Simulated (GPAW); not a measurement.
# Cu2WS4 (P-42m): the Cu L₃ absorption edge, part 2 of 2

Aim: the near-edge shape at the Cu L₃ edge of Cu2WS4 (P-42m), and what the core hole does to it.

GPAW 26.7.0; X-ray absorption from dipole matrix elements to empty bands, plane-wave PAW LDA.

So far. Step 5 (Spectrum with FCH, Cu atom 2): The hole costs E(hole) − E(ground) = 934.13 eV, and the lowest empty level of the hole cell on the spectrum's mesh lies at 4.51 eV, which puts the zero at 938.64 eV. Two terms are added: -2.03 eV, since the hole is spin-paired here and a spin-polarised one costs that much less in the free atom (computed apart); −6.53 eV, a third of the tabulated L₂–L₃ splitting, since the scalar-relativistic hole is their mean. The photon energy is then 930.08 eV.

**7. Spectrum with HCH, Cu atom 2**

The holes are 7.7 Å apart. The data set carries half a charge, which charge=0 leaves uncompensated but for the background. Half a hole is Slater's transition state, a compromise that weakens the attraction. After the field has converged, empty bands are computed with the density fixed and the dipole matrix elements are summed.

Changed against the first core-hole run: core hole from full to half.

xas.py reads:

```python
import numpy as np
from ase import Atoms
from ase.parallel import parprint, paropen
from gpaw import GPAW, PW, FermiDirac, Mixer, MixerDif, setup_paths
from gpaw.test import gen
setup_paths.insert(0, '.')
gen('Cu', name='hch2p', xcname='LDA', corehole=(2, 1, 0.5), write_xml=True)
from gpaw.mpi import world
world.barrier()

atoms = Atoms('W2Cu4S8',
    cell=[[-5.41400866, 5.41400866, 0],
     [-5.41400866, -5.41400866, 0],
     [5.41400866, 0, 5.48392859]],
    scaled_positions=[[0, 0, 0],
     [0.5, 0.5, 0],
     [0.75, 0.75, 0],
     [0.25, 0.25, 0],
     [0.25, 0.75, 0],
     [0.75, 0.25, 0],
     [0.85574813, 0.61759519, 0.23519038],
     [0.35574813, 0.11759519, 0.23519038],
     [0.38240481, 0.14425187, 0.76480962],
     [0.88240481, 0.64425187, 0.76480962],
     [0.38240481, 0.62055775, 0.76480962],
     [0.88240481, 0.12055775, 0.76480962],
     [0.37944225, 0.61759519, 0.23519038],
     [0.87944225, 0.11759519, 0.23519038]],
    pbc=True)
atoms.calc = calc = GPAW(legacy_gpaw=True, mode=PW(430), xc='LDA', setups={2: 'hch2p'},
    kpts={'size': (2, 2, 2), 'gamma': True}, occupations=FermiDirac(0.02),
    charge=0, mixer=Mixer(0.1, 5, 50), maxiter=150,
    convergence={'density': 0.0001}, txt='scf.txt')
energy = atoms.get_potential_energy() + calc.get_reference_energy()
ef = calc.get_fermi_level()
out = dict(energy=energy, fermi=ef, forces=atoms.get_forces().tolist())
parprint(f'all-electron energy {energy:.4f} eV, Fermi level {ef:.4f} eV')
ev = np.array([[calc.get_eigenvalues(k, s) for k in range(len(calc.get_ibz_k_points()))] for s in range(calc.get_number_of_spins())])
out['homo'], out['lumo'], out['counts'] = ev[ev < ef].max(), ev[ev > ef].min(), sorted(set((ev < ef).sum((0, 2)).tolist()))
out['filled'] = (ev[:, 0] < ef).sum(1).tolist()

from ase.units import Ha
from gpaw.xas import dipole_matrix_elements
nb = int(calc.get_number_of_electrons() / 2) + 204
top, nb = nb, nb + 8 + nb // 12
nscf = calc.fixed_density(kpts={'size': (3, 3, 3), 'gamma': True}, nbands=nb,
    convergence={'bands': top, 'eigenstates': 1e-5}, maxiter=60, txt='nscf.txt')
cell = atoms.cell.array
ops = [cell.T @ U.T @ np.linalg.inv(cell.T) for U in nscf.wfs.kd.symmetry.op_scc]
filled = [60]  # bands filled in the ground state, by spin
E = np.arange(-6, 34, 0.1)
fwhm = np.interp(E, [4, 25], [0.9, 3.5])
Y, X, zero, highest = 0, 0, 1e9, 1e9
for spin in range(nscf.get_number_of_spins()):
    wfs = nscf.wfs
    A = dipole_matrix_elements(wfs.setups[2])
    eps = np.zeros((wfs.kd.nibzkpts, nb))
    d = np.zeros((3, A.shape[1], wfs.kd.nibzkpts, nb), complex)
    for kpt in wfs.kpt_u:
        if kpt.s == spin and 2 in kpt.P_ani:
            eps[kpt.k] = kpt.eps_n * Ha
            d[:, :, kpt.k] = (kpt.weight * wfs.nspins / 2) ** 0.5 * np.inner(A, kpt.P_ani[2])
    world.sum(eps)
    world.sum(d)
    T = np.einsum('amkn,bmkn->abkn', d, d.conj()).real
    T = sum(np.einsum('ai,ijkn,bj->abkn', R, T, R) for R in ops) / len(ops)
    empty = np.ones_like(eps, bool) & (np.arange(nb) >= filled[spin])
    zero, highest = min(zero, eps[empty].min()), min(highest, eps[:, top - 1].min())
    lines = [(eps, T, empty)] if spin == 0 else lines + [(eps, T, empty)]
for eps, T, empty in lines:
    f = np.einsum('aakn->akn', T).reshape(3, -1)
    x = eps.ravel() - zero
    w = np.interp(x, E, fwhm) / 2.35482
    g = np.exp(-0.5 * ((E[:, None] - x) / w) ** 2) / (w * (2 * np.pi) ** 0.5)
    Y = Y + (f * empty.ravel()) @ g.T
    X = X + (f * ~empty.ravel()) @ g.T
out.update(E=E.round(2).tolist(), xas=Y.tolist(), xes=X.tolist(), zero=zero, valid=highest - zero, nk=len(eps), nb=nb)
for i in range(0, len(E), 10):
    parprint(f'{E[i]:7.2f}', *(f'{v:10.3e}' for v in Y[:, i]))
import json
with paropen('out.json', 'w') as f:
    json.dump(out, f)
```

Run with:

```
OMP_NUM_THREADS=1 mpirun -n 4 gpaw python xas.py
```

Wall time 1.9 min (4 MPI ranks of Intel Xeon 6975P-C (Granite Rapids), shared host); peak memory 0.46 GiB.

| E (eV) | first run | this run |
| --- | --- | --- |
| -2.0 | 0.00 | 0.00 |
| -1.0 | 0.01 | 0.01 |
| 0.0 | 1.47 | 1.84 |
| 1.0 | 1.29 | 2.15 |
| 2.0 | 0.36 | 0.39 |
| 3.0 | 0.38 | 0.30 |
| 4.0 | 0.57 | 0.55 |
| 5.0 | 1.07 | 1.09 |
| 6.0 | 1.01 | 1.10 |
| 7.0 | 1.29 | 1.28 |
| 8.0 | 1.13 | 1.14 |
| 9.0 | 0.90 | 0.89 |
| 10.0 | 0.95 | 0.90 |
| 11.0 | 0.97 | 0.91 |
| 12.0 | 0.94 | 0.86 |
| 13.0 | 0.93 | 0.85 |
| 14.0 | 0.96 | 0.87 |
| 15.0 | 1.00 | 0.88 |
| 16.0 | 1.02 | 0.88 |
| 17.0 | 1.10 | 0.94 |
| 18.0 | 1.18 | 1.00 |
| 19.0 | 1.22 | 1.04 |
| 20.0 | 1.29 | 1.09 |
| 21.0 | 1.35 | 1.14 |
| 22.0 | 1.39 | 1.17 |
| 23.0 | 1.37 | 1.17 |
| 24.0 | 1.32 | 1.14 |
| 25.0 | 1.26 | 1.09 |
| 26.0 | 1.21 | 1.05 |
| 27.0 | 1.21 | 1.03 |
| 28.0 | 1.25 | 1.05 |
| 29.0 | 1.31 | 1.09 |
| 30.0 | 1.36 | 1.14 |
| 31.0 | 1.40 | 1.18 |
| 32.0 | 1.44 | 1.22 |

The scaled spectrum changes by 20 % r.m.s. The highest intensity below 24 eV goes from 0.4 eV (2.20) to 0.5 eV (3.07).

**8. Reference energy of the cell**

The cell changes for the next run, so it gets a reference energy of its own.

scf.py reads:

```python
import numpy as np
from ase import Atoms
from ase.parallel import parprint, paropen
from gpaw import GPAW, PW, FermiDirac, Mixer, MixerDif, setup_paths
from gpaw.test import gen
setup_paths.insert(0, '.')
gen('Cu', name='nch2p', xcname='LDA', corehole=(2, 1, 0), write_xml=True)
from gpaw.mpi import world
world.barrier()

atoms = Atoms('WCu2S4',
    cell=[[5.41400866, 0, 0],
     [0, 5.41400866, 0],
     [0, 0, 5.48392859]],
    scaled_positions=[[0, 0, 0],
     [0.5, 0, 0],
     [0, 0.5, 0],
     [0.76184706, 0.23815294, 0.23519038],
     [0.23815294, 0.23815294, 0.76480962],
     [0.76184706, 0.76184706, 0.76480962],
     [0.23815294, 0.76184706, 0.23519038]],
    pbc=True)
atoms.calc = calc = GPAW(legacy_gpaw=True, mode=PW(430), xc='LDA', setups={1: 'nch2p'},
    kpts={'size': (2, 2, 2), 'gamma': True}, occupations=FermiDirac(0.02),
    charge=0, mixer=Mixer(0.1, 5, 50), maxiter=150,
    convergence={'density': 0.0001}, txt='scf.txt')
energy = atoms.get_potential_energy() + calc.get_reference_energy()
ef = calc.get_fermi_level()
out = dict(energy=energy, fermi=ef, forces=atoms.get_forces().tolist())
parprint(f'all-electron energy {energy:.4f} eV, Fermi level {ef:.4f} eV')
ev = np.array([[calc.get_eigenvalues(k, s) for k in range(len(calc.get_ibz_k_points()))] for s in range(calc.get_number_of_spins())])
out['homo'], out['lumo'], out['counts'] = ev[ev < ef].max(), ev[ev > ef].min(), sorted(set((ev < ef).sum((0, 2)).tolist()))
out['filled'] = (ev[:, 0] < ef).sum(1).tolist()
import json
with paropen('out.json', 'w') as f:
    json.dump(out, f)
```

Run with:

```
OMP_NUM_THREADS=1 mpirun -n 4 gpaw python scf.py
```

Wall time 7.2 s (4 MPI ranks); peak memory 0.23 GiB; 28 s of CPU time.

Reference energy: -571760.149 eV with the cores included.

**9. Spectrum with FCH, Cu atom 2**

A smaller cell brings the holes closer; here they are 5.4 Å apart.

Changed against the first core-hole run: supercell atoms from 14 to 7.

xas.py: that of step 7 with these lines changed.

```diff
@@ -6,3 +6,3 @@
 setup_paths.insert(0, '.')
-gen('Cu', name='hch2p', xcname='LDA', corehole=(2, 1, 0.5), write_xml=True)
+gen('Cu', name='fch2p', xcname='LDA', corehole=(2, 1, 1), write_xml=True)
 from gpaw.mpi import world
@@ -10,22 +10,15 @@
 
-atoms = Atoms('W2Cu4S8',
-    cell=[[-5.41400866, 5.41400866, 0],
-     [-5.41400866, -5.41400866, 0],
-     [5.41400866, 0, 5.48392859]],
+atoms = Atoms('WCu2S4',
+    cell=[[5.41400866, 0, 0],
+     [0, 5.41400866, 0],
+     [0, 0, 5.48392859]],
     scaled_positions=[[0, 0, 0],
-     [0.5, 0.5, 0],
-     [0.75, 0.75, 0],
-     [0.25, 0.25, 0],
-     [0.25, 0.75, 0],
-     [0.75, 0.25, 0],
-     [0.85574813, 0.61759519, 0.23519038],
-     [0.35574813, 0.11759519, 0.23519038],
-     [0.38240481, 0.14425187, 0.76480962],
-     [0.88240481, 0.64425187, 0.76480962],
-     [0.38240481, 0.62055775, 0.76480962],
-     [0.88240481, 0.12055775, 0.76480962],
-     [0.37944225, 0.61759519, 0.23519038],
-     [0.87944225, 0.11759519, 0.23519038]],
+     [0.5, 0, 0],
+     [0, 0.5, 0],
+     [0.76184706, 0.23815294, 0.23519038],
+     [0.23815294, 0.23815294, 0.76480962],
+     [0.76184706, 0.76184706, 0.76480962],
+     [0.23815294, 0.76184706, 0.23519038]],
     pbc=True)
-atoms.calc = calc = GPAW(legacy_gpaw=True, mode=PW(430), xc='LDA', setups={2: 'hch2p'},
+atoms.calc = calc = GPAW(legacy_gpaw=True, mode=PW(430), xc='LDA', setups={1: 'fch2p'},
     kpts={'size': (2, 2, 2), 'gamma': True}, occupations=FermiDirac(0.02),
@@ -43,3 +36,3 @@
 from gpaw.xas import dipole_matrix_elements
-nb = int(calc.get_number_of_electrons() / 2) + 204
+nb = int(calc.get_number_of_electrons() / 2) + 104
 top, nb = nb, nb + 8 + nb // 12
@@ -49,3 +42,3 @@
 ops = [cell.T @ U.T @ np.linalg.inv(cell.T) for U in nscf.wfs.kd.symmetry.op_scc]
-filled = [60]  # bands filled in the ground state, by spin
+filled = [30]  # bands filled in the ground state, by spin
 E = np.arange(-6, 34, 0.1)
@@ -55,3 +48,3 @@
     wfs = nscf.wfs
-    A = dipole_matrix_elements(wfs.setups[2])
+    A = dipole_matrix_elements(wfs.setups[1])
     eps = np.zeros((wfs.kd.nibzkpts, nb))
@@ -59,5 +52,5 @@
     for kpt in wfs.kpt_u:
-        if kpt.s == spin and 2 in kpt.P_ani:
+        if kpt.s == spin and 1 in kpt.P_ani:
             eps[kpt.k] = kpt.eps_n * Ha
-            d[:, :, kpt.k] = (kpt.weight * wfs.nspins / 2) ** 0.5 * np.inner(A, kpt.P_ani[2])
+            d[:, :, kpt.k] = (kpt.weight * wfs.nspins / 2) ** 0.5 * np.inner(A, kpt.P_ani[1])
     world.sum(eps)
```

Run with:

```
OMP_NUM_THREADS=1 mpirun -n 4 gpaw python xas.py
```

The job ended after 18 s (4 MPI ranks; peak memory 0.3 GiB).

```
E (eV)  first run  this run
  -2.0       0.00      0.00
  -1.0       0.01      0.02
   0.0       1.47      1.19
   1.0       1.29      1.46
   2.0       0.36      0.60
   3.0       0.38      0.31
   4.0       0.57      0.47
   5.0       1.07      0.99
   6.0       1.01      0.99
   7.0       1.29      1.24
   8.0       1.13      1.29
   9.0       0.90      0.94
  10.0       0.95      0.98
  11.0       0.97      1.04
  12.0       0.94      0.92
  13.0       0.93      0.88
  14.0       0.96      0.93
  15.0       1.00      1.08
  16.0       1.02      1.13
  17.0       1.10      1.04
  18.0       1.18      1.07
  19.0       1.22      1.22
  20.0       1.29      1.34
  21.0       1.35      1.40
  22.0       1.39      1.42
  23.0       1.37      1.39
  24.0       1.32      1.34
  25.0       1.26      1.28
  26.0       1.21      1.22
  27.0       1.21      1.22
  28.0       1.25      1.29
  29.0       1.31      1.36
  30.0       1.36      1.41
  31.0       1.40      1.44
  32.0       1.44      1.45
```

The scaled spectrum changes by 11 % r.m.s. The highest intensity below 24 eV goes from 0.4 eV (2.20) to 0.5 eV (1.60).

The photon energy of the zero moves by -0.25 eV.

**10. With and without the hole**

Both curves are counted from their own zero, so only the shift of weight within the empty states shows.

| E (eV) | no hole | FCH |
| --- | --- | --- |
| -2.0 | 0.00 | 0.00 |
| -1.0 | 0.02 | 0.01 |
| 0.0 | 2.14 | 1.47 |
| 1.0 | 3.47 | 1.29 |
| 2.0 | 0.49 | 0.36 |
| 3.0 | 0.28 | 0.38 |
| 4.0 | 0.51 | 0.57 |
| 5.0 | 1.12 | 1.07 |
| 6.0 | 1.04 | 1.01 |
| 7.0 | 1.26 | 1.29 |
| 8.0 | 1.09 | 1.13 |
| 9.0 | 0.79 | 0.90 |
| 10.0 | 0.87 | 0.95 |
| 11.0 | 0.84 | 0.97 |
| 12.0 | 0.74 | 0.94 |
| 13.0 | 0.70 | 0.93 |
| 14.0 | 0.74 | 0.96 |
| 15.0 | 0.82 | 1.00 |
| 16.0 | 0.79 | 1.02 |
| 17.0 | 0.72 | 1.10 |
| 18.0 | 0.77 | 1.18 |
| 19.0 | 0.86 | 1.22 |
| 20.0 | 0.93 | 1.29 |
| 21.0 | 0.96 | 1.35 |
| 22.0 | 0.97 | 1.39 |
| 23.0 | 0.96 | 1.37 |
| 24.0 | 0.93 | 1.32 |
| 25.0 | 0.88 | 1.26 |
| 26.0 | 0.83 | 1.21 |
| 27.0 | 0.83 | 1.21 |
| 28.0 | 0.88 | 1.25 |
| 29.0 | 0.92 | 1.31 |
| 30.0 | 0.95 | 1.36 |
| 31.0 | 0.97 | 1.40 |
| 32.0 | 0.99 | 1.44 |

With each curve scaled to its own mean, the area from −2 to 6 eV with the hole is 5.7 against 8.7, and the centre of weight from −1 to 20 eV moves by +2.1 eV (first and strongest maxima below 20 eV: 0.6 eV (4.17), 5.2 eV (1.14) and 7.1 eV (1.27) without the hole, 0.4 eV (2.20), 5.2 eV (1.09) and 7.2 eV (1.30) with it): the weight at the onset falls.

**11. Outcome**

* absorber and edge: Cu L₃, atom 2 of the ground-state input (counted from 1)
* surroundings: 4 S at 2.31 Å (tetrahedral, site symmetry 222)
* highest intensity below 24 eV: 0.4 eV above the zero, height 2.20
* photon energy of the zero, with the added terms: 930.1 eV (raw 938.6 eV; uncertain by a few eV)

In words: The Cu L₃ edge of atom 2, with 4 S at 2.31 Å (tetrahedral, site symmetry 222), has its highest intensity of the first 24 eV at 0.4 eV above the zero, near 930 eV in photon energy (uncertain by a few eV), 2.2 times the mean level of the first 20 eV (Gaussian full width 0.9 eV up to 4 eV, rising linearly to 3.5 eV at 25 eV). With each curve scaled to its own mean, the area from −2 to 6 eV with the hole is 5.7 against 8.7, and the centre of weight from −1 to 20 eV moves by +2.1 eV (first and strongest maxima below 20 eV: 0.6 eV (4.17), 5.2 eV (1.14) and 7.1 eV (1.27) without the hole, 0.4 eV (2.20), 5.2 eV (1.09) and 7.2 eV (1.30) with it): the weight at the onset falls. Changing the core hole to XCH alters the shape by 3 % r.m.s., so the result is insensitive to this choice. Changing the core hole from full to half alters the shape by 20 % r.m.s., a modest effect on the whole. Changing the supercell atoms from 14 to 7 alters the shape by 11 % r.m.s., a modest effect on the whole. At the Cu L₃ edge of atom 2 polarisation matters most near 2.7 eV, where the curves differ by 0.3 on this scale. Only the L₃ part is meant: spin–orbit coupling of the core level isn't computed and the L₂ copy isn't added. The mesh is coarse (0.38 Å⁻¹ between points), so small maxima may be mesh ripples. Lifetime broadening is put in by hand, and intensities beyond about 20 eV depend on it and on the partial waves. The structure is a computed Materials Project entry and may be a hypothetical form.

[Logs are printed without paths, hosts, clocks, repeated set-up lines and the standing remarks that a program may print on its own settings, such as how far it seeks lower states.]

[Hosts, paths, dates, database ids (printed as entryN), source tags and the programs' standing remarks are cut or masked in the printed files.]

[Lists of maxima count a maximum above −3 eV only where it reaches 4 % of the highest in the window and stands out from its surroundings by 2 % of it (1.5 % where it reaches 55 %); shoulders and weaker maxima are passed over, and of the rest the first, up to two pre-edge ones and the few strongest are named.]
